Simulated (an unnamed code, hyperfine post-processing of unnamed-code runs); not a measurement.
# Reading the 31P spectrum of Na3FePCO7 (Bonshtedtite)

Calculated values: DFT, PBEsol+U, plane-wave PAW, default files (PAW set soft_2), collinear spin, scalar-relativistic (unnamed code), contact and point-dipole shifts scaled to 320 K with Θ = 0 K (a pure Curie law); spin-only moments, above the ordering temperature.

```xyz
26
Lattice="5.1370 0.0000 0.0000 0.0000 6.6440 0.0000 -0.0861 0.0000 8.9076" Properties=species:S:1:pos:R:3 pbc="T T T"
Fe    1.4187    4.9830    1.3194
Fe    3.6322    1.6610    7.5882
P     4.0143    4.9830    8.1265
P     1.0365    1.6610    0.7811
Na    3.7120    4.9830    5.1800
Na    1.3389    1.6610    3.7276
Na    1.2151    3.3382    6.8155
Na    3.8358    0.0162    2.0921
Na    3.8358    3.3058    2.0921
Na    1.2151    6.6278    6.8155
O     4.0308    1.6610    3.6962
O     1.0201    4.9830    5.2114
O     3.6307    3.7400    7.2681
O     1.4202    0.4180    1.6395
O     1.4202    2.9040    1.6395
O     3.6307    6.2260    7.2681
O     3.3862    4.9830    0.5806
O     1.6647    1.6610    8.3270
O     2.2711    4.9830    3.3537
O     2.7798    1.6610    5.5538
O     0.0477    4.9830    3.1903
O     5.0032    1.6610    5.7173
O     0.4161    4.9830    8.3512
O     4.6347    1.6610    0.5564
C     1.1106    4.9830    3.9298
C     3.9402    1.6610    4.9778
```

31P MAS at 7.05 T (121.6 MHz), 20 kHz, 320 K; contact and dipolar shift alone, no orbital or quadrupolar part; lines under 1.5 % of the strongest are left out. NMR lines, with heights relative to the strongest:

| position (ppm) | intensity |
| --- | --- |
| 5762.4 | 2.5 |
| 5926.8 | 9.5 |
| 6091.2 | 26 |
| 6255.7 | 55 |
| 6420.1 | 57 |
| 6584.6 | 58 |
| 6749.0 | 84 |
| 6913.5 | 100 |
| 7077.9 | 83 |
| 7242.3 | 46 |
| 7406.8 | 18 |
| 7571.2 | 4.6 |

**Question.** Which lines are isotropic ones rather than spinning sidebands, and which P atoms give them?

Sidebands are spaced by 164 ppm (the spinning rate over the resonance of 121.6 MHz). An isotropic line need not be the tallest: it is the area-weighted centre of its own family of sidebands, and the one that stays put when the rate is changed. Isotropic shifts: 6749 ppm for atom 3 and the 1 atom equivalent to it (4 Fe through links of 124° (1) and 135 to 138° (3)), reduced anisotropy -777 ppm.

Run time: 45 s on 8 threads of Arm Neoverse V1, shared host (unnamed code, SCF and fields at the nuclei, PBEsol+U, spin-polarised, Na3FePCO7, 26 atoms, k-mesh 5×4×3, cutoff 420 eV).

[Logs are printed without paths, hosts, clocks, repeated set-up lines and the standing remarks that a program may print on its own settings, such as how far it seeks lower states.]

[Hosts, paths, dates, database ids (printed as entryN), source tags and the programs' standing remarks are cut or masked in the printed files.]
